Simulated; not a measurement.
# Fermi-contact shifts in LiCoPO4

Wanted: contact shifts and dipolar anisotropies of 7Li, 31P and 17O in paramagnetic LiCoPO4 at 320 K.

Method: DFT, PBEsol+U, plane-wave PAW, default files (PAW set soft_2), collinear spin, scalar-relativistic.

## Step 1: Set-up

Symmetry: R-3, No. 148, trigonal system. Conventional cell: a = 4.891 Å, b = 4.891 Å, c = 23.606 Å, α = 90.00°, β = 90.00°, γ = 120.00°. Co has 6 O at 2.07 to 2.15 Å nearest. Nearest to P lie 4 O at 1.50 to 1.58 Å. O has 1 P at 1.58 Å and 2 Co at 2.07 to 2.15 Å and 1 Li at 2.24 Å nearest. Nearest to O lie 1 P at 1.50 Å and 1 Li at 1.85 Å. Nearest to Li lie 4 O at 1.85 to 2.24 Å. Farther neighbours and most contacts between anions are not listed.

The cell is a computed entry of the Materials Project; it need not be the form that is stable at ambient conditions. The run's cell holds 28 atoms, a multiple of the primitive cell, so that one ion can be reversed against another. The atoms were relaxed beforehand at this level of theory at fixed cell, with all moments parallel.

## Step 2: The ferromagnetic state

The hyperfine field is read from the state with all Co moments parallel, which stands for the saturated paramagnet. A Hubbard U holds the open shell closer to the ion than the plain functional does, which changes how much spin reaches the ligands.

input.yaml

```yaml
crystal:
  lattice:
    - [2.4456343303, 1.4119876389, 15.7370324019]
    - [-2.4456343303, 1.4119876389, 15.7370324019]
    - [0.0, -2.8239752779, 15.7370324019]
  atoms:
    - { symbol: Co, position: [0.920199153, 0.920199153, 0.920199153], spin: 3.0 }
    - { symbol: Co, position: [0.079800847, 0.079800847, 0.079800847], spin: 3.0 }
    - { symbol: Co, position: [0.4202008257, 0.4202008257, 0.4202008257], spin: 3.0 }
    - { symbol: Co, position: [0.5797991743, 0.5797991743, 0.5797991743], spin: 3.0 }
    - { symbol: P, position: [0.287250365, 0.287250365, 0.287250365] }
    - { symbol: P, position: [0.787252088, 0.787252088, 0.787252088] }
    - { symbol: P, position: [0.212747912, 0.212747912, 0.212747912] }
    - { symbol: P, position: [0.712749635, 0.712749635, 0.712749635] }
    - { symbol: O, position: [0.2971225965, 0.9614622952, 0.5695318153] }
    - { symbol: O, position: [0.7971236921, 0.4614645243, 0.0695338198] }
    - { symbol: O, position: [0.9304661802, 0.2028763079, 0.5385354757] }
    - { symbol: O, position: [0.4304681847, 0.7028774035, 0.0385377048] }
    - { symbol: O, position: [0.2028763079, 0.5385354757, 0.9304661802] }
    - { symbol: O, position: [0.7028774035, 0.0385377048, 0.4304681847] }
    - { symbol: O, position: [0.9614622952, 0.5695318153, 0.2971225965] }
    - { symbol: O, position: [0.4614645243, 0.0695338198, 0.7971236921] }
    - { symbol: O, position: [0.5695318153, 0.2971225965, 0.9614622952] }
    - { symbol: O, position: [0.0695338198, 0.7971236921, 0.4614645243] }
    - { symbol: O, position: [0.5385354757, 0.9304661802, 0.2028763079] }
    - { symbol: O, position: [0.0385377048, 0.4304681847, 0.7028774035] }
    - { symbol: O, position: [0.1809742442, 0.1809742442, 0.1809742442] }
    - { symbol: O, position: [0.6809758782, 0.6809758782, 0.6809758782] }
    - { symbol: O, position: [0.8190257558, 0.8190257558, 0.8190257558] }
    - { symbol: O, position: [0.3190241218, 0.3190241218, 0.3190241218] }
    - { symbol: Li, position: [0.8581104452, 0.8581104452, 0.8581104452] }
    - { symbol: Li, position: [0.3581099209, 0.3581099209, 0.3581099209] }
    - { symbol: Li, position: [0.6418900791, 0.6418900791, 0.6418900791] }
    - { symbol: Li, position: [0.1418895548, 0.1418895548, 0.1418895548] }
magnetization:
  spin_polarized: true
kpoints:
  mp_grid: { grid: [5, 5, 5] }
scf:
  lower_state_search: "off"
  occupations: { method: fermi_dirac, width: 0.02 }
hamiltonian:
  xc: pbesol
  hubbard: [{ species: Co, l: d, u_eff: 3.3 }]
output:
  efg:
    contact_densities: true
    quadrupole_moments_barn: { Co: 0.42, O: -0.02558, Li: -0.0401 }
  forces: false
  write_density: true
  write_potential: true
  elf: true
  volumetric_format: npy
```

Command:

```
dft run input.yaml --threads 8 --pin off --max-ram 16384MiB --backend cpu --events-out ev --progress --plain --runs-dir out
```

Numbers of over 12 decimals in the logs are rounded to 6 here.

Log:

```text
[a pick of lines, long numbers rounded; other set-up, energy and force rows are left out]
Warning: the atoms were moved onto the symmetric positions of the space group found under crystal.symmetry.tolerance 1.0e-5 (fractional; no operation is sought that the atoms, as they stand in a round, miss by more than twice it, and no atom is moved by as much as it), and the run uses the moved positions. Before a round's move an operation carried an atom to 8.39e-5 Å from where it should land, the largest such dist [...]
Functional definition: PBEsol
Crystal: 28 atoms, lattice volume = 326.059 Å³
Basis set: ecut = 420 eV, 6383 PW (Γ), FFT grids on a1−a2, a2, −a2+a3
Symmetry: 12 space group operations
Magnetic group: BNS 148.17 (UNI 1247), of the structure as read, at distance tolerance 6.9e-5 Å
k-points: 23 of 125
Functional: x = pbesol(κ = 0.804, μ = 0.123457), c = pbesol(β = 0.046)
SCF iter   1: F=—  HF=-33193.713633 eV  |F-HF|=—  |Δ(HF+E_count)|=         —  Δρ=3.72e-1 (↑1.02e-1 ↓3.72e-1)  dr2=8.49e2  dr2_m=6.47e1  M=0.622 μB ∫|m|=0.835 μB  β_m=0.30  ethr=3.10e-3  ⟨swp⟩=6.8  Hψ=26739  notcnv=0  defer=291
preconditioner: auto → Kerker (q_TF=auto, 2.506 Å⁻¹)  [metal: Δε(μ)=0.001 eV  Ē_g=15.626 eV  σ=0.020 eV  W_gap=0.01  n_scr=72 (ndim 8)  ℏωp=25.7 eV  f_vac=0.099  D(μ)=23.77/eV (n_scr^D=252)]
SCF iter   2: F=—  HF=-33134.207899 eV  |F-HF|=—  |Δ(HF+E_count)|=    5.95e1  Δρ=8.11e-2 (↑8.06e-2 ↓8.11e-2)  dr2=4.78e1  dr2_m=6.65e-1  M=12.000 μB ∫|m|=12.065 μB  β_m=0.30  ethr=3.10e-3  ⟨swp⟩=4.0  Hψ=14506  notcnv=0  defer=1049
SCF iter   3: F=—  HF=-33124.294701 eV  |F-HF|=—  |Δ(HF+E_count)|=    9.91e0  Δρ=4.08e-2 (↑4.03e-2 ↓4.08e-2)  dr2=1.64e1  dr2_m=4.37e-1  M=12.000 μB ∫|m|=12.054 μB  β_m=0.30  ethr=3.10e-3  ⟨swp⟩=3.0  Hψ=12159  notcnv=0  defer=1169
SCF iter   4: F=—  HF=-33122.681315 eV  |F-HF|=—  |Δ(HF+E_count)|=    1.61e0  Δρ=4.02e-2 (↑2.02e-2 ↓4.02e-2)  dr2=1.22e1  dr2_m=6.77e-1  M=11.998 μB ∫|m|=12.070 μB  β_m=0.30  ethr=3.10e-3  ⟨swp⟩=3.0  Hψ=12207  notcnv=0  defer=1169
SCF iter   5: F=—  HF=-33121.993678 eV  |F-HF|=—  |Δ(HF+E_count)|=   6.88e-1  Δρ=1.71e-2 (↑1.24e-2 ↓1.71e-2)  dr2=1.96e0  dr2_m=1.48e-1  M=12.000 μB ∫|m|=12.126 μB  β_m=0.30  ethr=3.10e-3  ⟨swp⟩=2.6  Hψ=8480  notcnv=0  defer=1144
SCF iter   6: F=—  HF=-33122.413758 eV  |F-HF|=—  |Δ(HF+E_count)|=   4.20e-1  Δρ=2.03e-2 (↑8.08e-3 ↓2.03e-2)  dr2=1.37e0  dr2_m=2.76e-1  M=12.000 μB ∫|m|=12.137 μB  β_m=0.65  ethr=9.99e-4  ⟨swp⟩=2.7  Hψ=6553  notcnv=0  defer=1142
SCF iter   7: F=—  HF=-33123.773463 eV  |F-HF|=—  |Δ(HF+E_count)|=    1.36e0  Δρ=2.24e-2 (↑3.73e-3 ↓2.24e-2)  dr2=9.28e-1  dr2_m=3.59e-1  M=12.000 μB ∫|m|=12.147 μB  β_m=0.25  ethr=6.98e-4  ⟨swp⟩=3.1  Hψ=8073  notcnv=0  defer=1142
SCF iter   8: F=—  HF=-33124.676265 eV  |F-HF|=—  |Δ(HF+E_count)|=   9.03e-1  Δρ=1.46e-2 (↑5.53e-3 ↓1.46e-2)  dr2=7.07e-1  dr2_m=1.35e-1  M=12.000 μB ∫|m|=12.124 μB  β_m=0.19  ethr=4.74e-4  ⟨swp⟩=2.4  Hψ=7468  notcnv=0  defer=1136
SCF iter   9: F=—  HF=-33125.373185 eV  |F-HF|=—  |Δ(HF+E_count)|=   6.97e-1  Δρ=7.42e-3 (↑4.40e-3 ↓7.42e-3)  dr2=3.65e-1  dr2_m=3.21e-2  M=12.000 μB ∫|m|=12.103 μB  β_m=0.49  ethr=3.61e-4  ⟨swp⟩=2.5  Hψ=8261  notcnv=0  defer=1136
SCF iter  10: F=—  HF=-33125.021940 eV  |F-HF|=—  |Δ(HF+E_count)|=   3.51e-1  Δρ=1.61e-2 (↑1.33e-3 ↓1.61e-2)  dr2=2.58e-1  dr2_m=1.94e-1  M=12.000 μB ∫|m|=12.095 μB  β_m=0.75  ethr=1.86e-4  ⟨swp⟩=3.8  Hψ=11615  notcnv=0  defer=1134
[...]
SCF iter  14: F=—  HF=-33125.468871 eV  |F-HF|=—  |Δ(HF+E_count)|=   1.13e-2  Δρ=2.15e-3 (↑2.34e-4 ↓2.15e-3)  dr2=6.16e-3  dr2_m=3.39e-3  M=12.000 μB ∫|m|=12.104 μB  β_m=0.93  ethr=8.22e-6  ⟨swp⟩=3.2  Hψ=8927  notcnv=0  defer=1134
SCF iter  15: F=—  HF=-33125.485202 eV  |F-HF|=—  |Δ(HF+E_count)|=   1.63e-2  Δρ=5.92e-4 (↑3.85e-4 ↓5.92e-4)  dr2=2.85e-3  dr2_m=1.13e-4  M=12.000 μB ∫|m|=12.105 μB  β_m=0.81  ethr=3.14e-6  ⟨swp⟩=2.5  Hψ=8328  notcnv=0  defer=1134
SCF iter  16: F=—  HF=-33125.485426 eV  |F-HF|=—  |Δ(HF+E_count)|=   2.24e-4  Δρ=1.99e-4 (↑1.30e-4 ↓1.99e-4)  dr2=5.54e-4  dr2_m=1.20e-5  M=12.000 μB ∫|m|=12.106 μB  β_m=0.90  ethr=1.45e-6  ⟨swp⟩=2.5  Hψ=8148  notcnv=0  defer=1134
SCF iter  17: F=—  HF=-33125.485450 eV  |F-HF|=—  |Δ(HF+E_count)|=   2.41e-5  Δρ=2.28e-4 (↑1.77e-4 ↓2.28e-4)  dr2=2.86e-4  dr2_m=4.64e-6  M=12.000 μB ∫|m|=12.106 μB  β_m=0.71  ethr=2.83e-7  ⟨swp⟩=2.2  Hψ=9926  notcnv=0  defer=1134
SCF iter  18: F=—  HF=-33125.485386 eV  |F-HF|=—  |Δ(HF+E_count)|=   6.43e-5  Δρ=5.56e-5 (↑5.56e-5 ↓5.17e-5)  dr2=4.84e-5  dr2_m=4.33e-7  M=12.000 μB ∫|m|=12.106 μB  β_m=0.74  ethr=1.46e-7  ⟨swp⟩=2.3  Hψ=9827  notcnv=0  defer=1134
SCF iter  19: F=—  HF=-33125.485414 eV  |F-HF|=—  |Δ(HF+E_count)|=   2.75e-5  Δρ=2.44e-5 (↑2.11e-5 ↓2.44e-5)  dr2=1.37e-5  dr2_m=1.29e-7  M=12.000 μB ∫|m|=12.106 μB  β_m=0.85  ethr=2.47e-8  ⟨swp⟩=2.0  Hψ=7645  notcnv=0  defer=1134
SCF iter  20: F=—  HF=-33125.485426 eV  |F-HF|=—  |Δ(HF+E_count)|=   1.26e-5  Δρ=2.01e-5 (↑1.61e-5 ↓2.01e-5)  dr2=4.18e-6  dr2_m=1.18e-7  M=12.000 μB ∫|m|=12.106 μB  β_m=0.93  ethr=7.01e-9  ⟨swp⟩=2.0  Hψ=8020  notcnv=0  defer=1134
[...]
electrostatic potential = -619.580763 V   contact ρ = 2142.393313 e/Å³   contact ρ_s (e/Å³): all electrons +0.895234, valence +0.994950
  atom  11  O  V_zz =    +9.638732   η = 0.3087   by run symmetry: allowed   C_q = -5.9618 MHz
            electrostatic potential = -619.580763 V   contact ρ = 2142.393313 e/Å³   contact ρ_s (e/Å³): all electrons +0.895234, valence +0.994950
  atom  12  O  V_zz =    +9.638732   η = 0.3087   by run symmetry: allowed   C_q = -5.9618 MHz
            electrostatic potential = -619.580763 V   contact ρ = 2142.393313 e/Å³   contact ρ_s (e/Å³): all electrons +0.895234, valence +0.994950
  atom  13  O  V_zz =    +9.638732   η = 0.3087   by run symmetry: allowed   C_q = -5.9618 MHz
            electrostatic potential = -619.580763 V   contact ρ = 2142.393313 e/Å³   contact ρ_s (e/Å³): all electrons +0.895234, valence +0.994950
  atom  14  O  V_zz =    +9.638732   η = 0.3087   by run symmetry: allowed   C_q = -5.9618 MHz
            electrostatic potential = -619.580763 V   contact ρ = 2142.393313 e/Å³   contact ρ_s (e/Å³): all electrons +0.895234, valence +0.994950
  atom  15  O  V_zz =    +9.638732   η = 0.3087   by run symmetry: allowed   C_q = -5.9618 MHz
            electrostatic potential = -619.580763 V   contact ρ = 2142.393313 e/Å³   contact ρ_s (e/Å³): all electrons +0.895234, valence +0.994950
  atom  16  O  V_zz =    +9.638732   η = 0.3087   by run symmetry: allowed   C_q = -5.9618 MHz
            electrostatic potential = -619.580763 V   contact ρ = 2142.393313 e/Å³   contact ρ_s (e/Å³): all electrons +0.895234, valence +0.994950
  atom  17  O  V_zz =    +9.638732   η = 0.3087   by run symmetry: allowed   C_q = -5.9618 MHz
            electrostatic potential = -619.580763 V   contact ρ = 2142.393313 e/Å³   contact ρ_s (e/Å³): all electrons +0.895234, valence +0.994950
  atom  18  O  V_zz =    +9.638732   η = 0.3087   by run symmetry: allowed   C_q = -5.9618 MHz
            electrostatic potential = -619.580763 V   contact ρ = 2142.393313 e/Å³   contact ρ_s (e/Å³): all electrons +0.895234, valence +0.994950
  atom  19  O  V_zz =    +9.638732   η = 0.3087   by run symmetry: allowed   C_q = -5.9618 MHz
            electrostatic potential = -619.580763 V   contact ρ = 2142.393313 e/Å³   contact ρ_s (e/Å³): all electrons +0.895234, valence +0.994950
  atom  20  O  V_zz =    +9.638732   η = 0.3087   by run symmetry: allowed   C_q = -5.9618 MHz
            electrostatic potential = -619.580763 V   contact ρ = 2142.393313 e/Å³   contact ρ_s (e/Å³): all electrons +0.895234, valence +0.994950
  atom  21  O  V_zz =    +7.871596   η = 0.0000   by run symmetry: allowed   C_q = -4.8688 MHz
            electrostatic potential = -620.817881 V   contact ρ = 2142.879619 e/Å³   contact ρ_s (e/Å³): all electrons +0.052083, valence +0.090953
  atom  22  O  V_zz =    +7.871596   η = 0.0000   by run symmetry: allowed   C_q = -4.8688 MHz
            electrostatic potential = -620.817881 V   contact ρ = 2142.879619 e/Å³   contact ρ_s (e/Å³): all electrons +0.052083, valence +0.090953
  atom  23  O  V_zz =    +7.871596   η = 0.0000   by run symmetry: allowed   C_q = -4.8688 MHz
            electrostatic potential = -620.817881 V   contact ρ = 2142.879619 e/Å³   contact ρ_s (e/Å³): all electrons +0.052083, valence +0.090953
  atom  24  O  V_zz =    +7.871596   η = 0.0000   by run symmetry: allowed   C_q = -4.8688 MHz
            electrostatic potential = -620.817881 V   contact ρ = 2142.879619 e/Å³   contact ρ_s (e/Å³): all electrons +0.052083, valence +0.090953
  atom  25  Li V_zz =    -0.251646   η = 0.0000   by run symmetry: allowed   C_q = +0.2440 MHz
            electrostatic potential = -167.898587 V   contact ρ = 92.866878 e/Å³   contact ρ_s (e/Å³): all electrons +0.003337, valence +0.003235
  atom  26  Li V_zz =    -0.251646   η = 0.0000   by run symmetry: allowed   C_q = +0.2440 MHz
            electrostatic potential = -167.898587 V   contact ρ = 92.866878 e/Å³   contact ρ_s (e/Å³): all electrons +0.003337, valence +0.003235
  atom  27  Li V_zz =    -0.251646   η = 0.0000   by run symmetry: allowed   C_q = +0.2440 MHz
            electrostatic potential = -167.898587 V   contact ρ = 92.866878 e/Å³   contact ρ_s (e/Å³): all electrons +0.003337, valence +0.003235
  atom  28  Li V_zz =    -0.251646   η = 0.0000   by run symmetry: allowed   C_q = +0.2440 MHz
            electrostatic potential = -167.898587 V   contact ρ = 92.866878 e/Å³   contact ρ_s (e/Å³): all electrons +0.003337, valence +0.003235
--- Band table (eV; the first three rows and the last of 46) ---
  k-point 0 ↑: bands = ["-90.7365", "-90.7365", "-90.7326", "-90.7325", "-54.7372", "-54.7372", "-54.7327", "-54.7327", "-53.8598", "-53.8598", "-53.8598", "-53.8598", "-53.8338", "-53.8338", "-53.8338", "-53.8338", "-38.0747", "-38.0747", "-38.0734", "-38.0734", "-15.9817", "-15.9706", "-15.6367", "-15.6198", "-13.4167", "-13.4167", "-13.4163", "-13.4163", "-13.2480", "-13.2480", "-13.2476", "-13.2476", "-12.9899",  [...]
  k-point 1 ↑: bands = ["-90.7362", "-90.7362", "-90.7329", "-90.7329", "-54.7369", "-54.7369", "-54.7331", "-54.7331", "-53.8604", "-53.8604", "-53.8579", "-53.8579", "-53.8357", "-53.8357", "-53.8331", "-53.8331", "-38.0746", "-38.0746", "-38.0735", "-38.0735", "-15.9082", "-15.8985", "-15.5970", "-15.5831", "-13.5438", "-13.5417", "-13.4287", "-13.4284", "-13.3258", "-13.3251", "-13.2862", "-13.2858", "-12.9347",  [...]
  k-point 2 ↑: bands = ["-90.7355", "-90.7354", "-90.7337", "-90.7337", "-54.7360", "-54.7360", "-54.7340", "-54.7340", "-53.8614", "-53.8614", "-53.8538", "-53.8538", "-53.8397", "-53.8397", "-53.8321", "-53.8321", "-38.0743", "-38.0743", "-38.0738", "-38.0737", "-15.7727", "-15.7685", "-15.5266", "-15.5210", "-13.7401", "-13.7399", "-13.4547", "-13.4545", "-13.4414", "-13.4409", "-13.3481", "-13.3479", "-12.8588",  [...]
  k-point 22 ↓: bands = ["-87.5212", "-87.5212", "-87.5171", "-87.5171", "-51.2169", "-51.2169", "-51.2121", "-51.2121", "-50.9030", "-50.9030", "-50.9001", "-50.9001", "-50.8748", "-50.8748", "-50.8719", "-50.8719", "-38.0739", "-38.0739", "-38.0728", "-38.0728", "-15.8090", "-15.8081", "-15.4956", "-15.4944", "-13.3862", "-13.3857", "-13.2691", "-13.2689", "-13.1842", "-13.1835", "-13.1368", "-13.1366", "-12.8435", [...]
Occupation matrices written to <dir>
[key lines of the parts left out:]
SCF converged after 23 iterations
Magnetization: 12.0000 μB (104.0000 up, 92.0000 down)
Free energy (F): -33125.485432 eV
Fermi energy:    6.164005 eV
```

Run time: 45 s. Hardware: 8 threads of Arm Neoverse V2, shared host; peak memory 3.1 GiB; 5.8 min of CPU time.

The cell holds 12.00 μB on 4 Co, so S = 1.50. The contact field is B = (2μ₀/3) μB ρ_s, 7.769 T for 1 e/Å³, and A_iso = γB/(2πS) sums over all ions. The valence part leaves out the polarisation of the shells that the files keep in the core (H has none; for Li and Na most or all inner electrons count as valence):

```csv
site,atom,atoms in cell,links to Co,field (T),valence part (T),A_iso (MHz)
Li,25,4,4 Co through links of 84° (3) and 125° (3),0.0259,0.0251,0.286
P,5,4,6 Co through links of 124 to 132° (6),1.91,1.88,22.0
O(1),9,12,bonded to 2 Co at 2.07 to 2.15 Å,6.96,7.73,-26.8
O(2),21,4,no Co within 3.2 Å,0.405,0.707,-1.56
```

(Part 1 of 2 ends here.)

[Logs are printed without paths, hosts, clocks, repeated set-up lines and the standing remarks that a program may print on its own settings, such as how far it seeks lower states.]

[Hosts, paths, dates, database ids (printed as entryN), source tags and the programs' standing remarks are cut or masked in the printed files.]
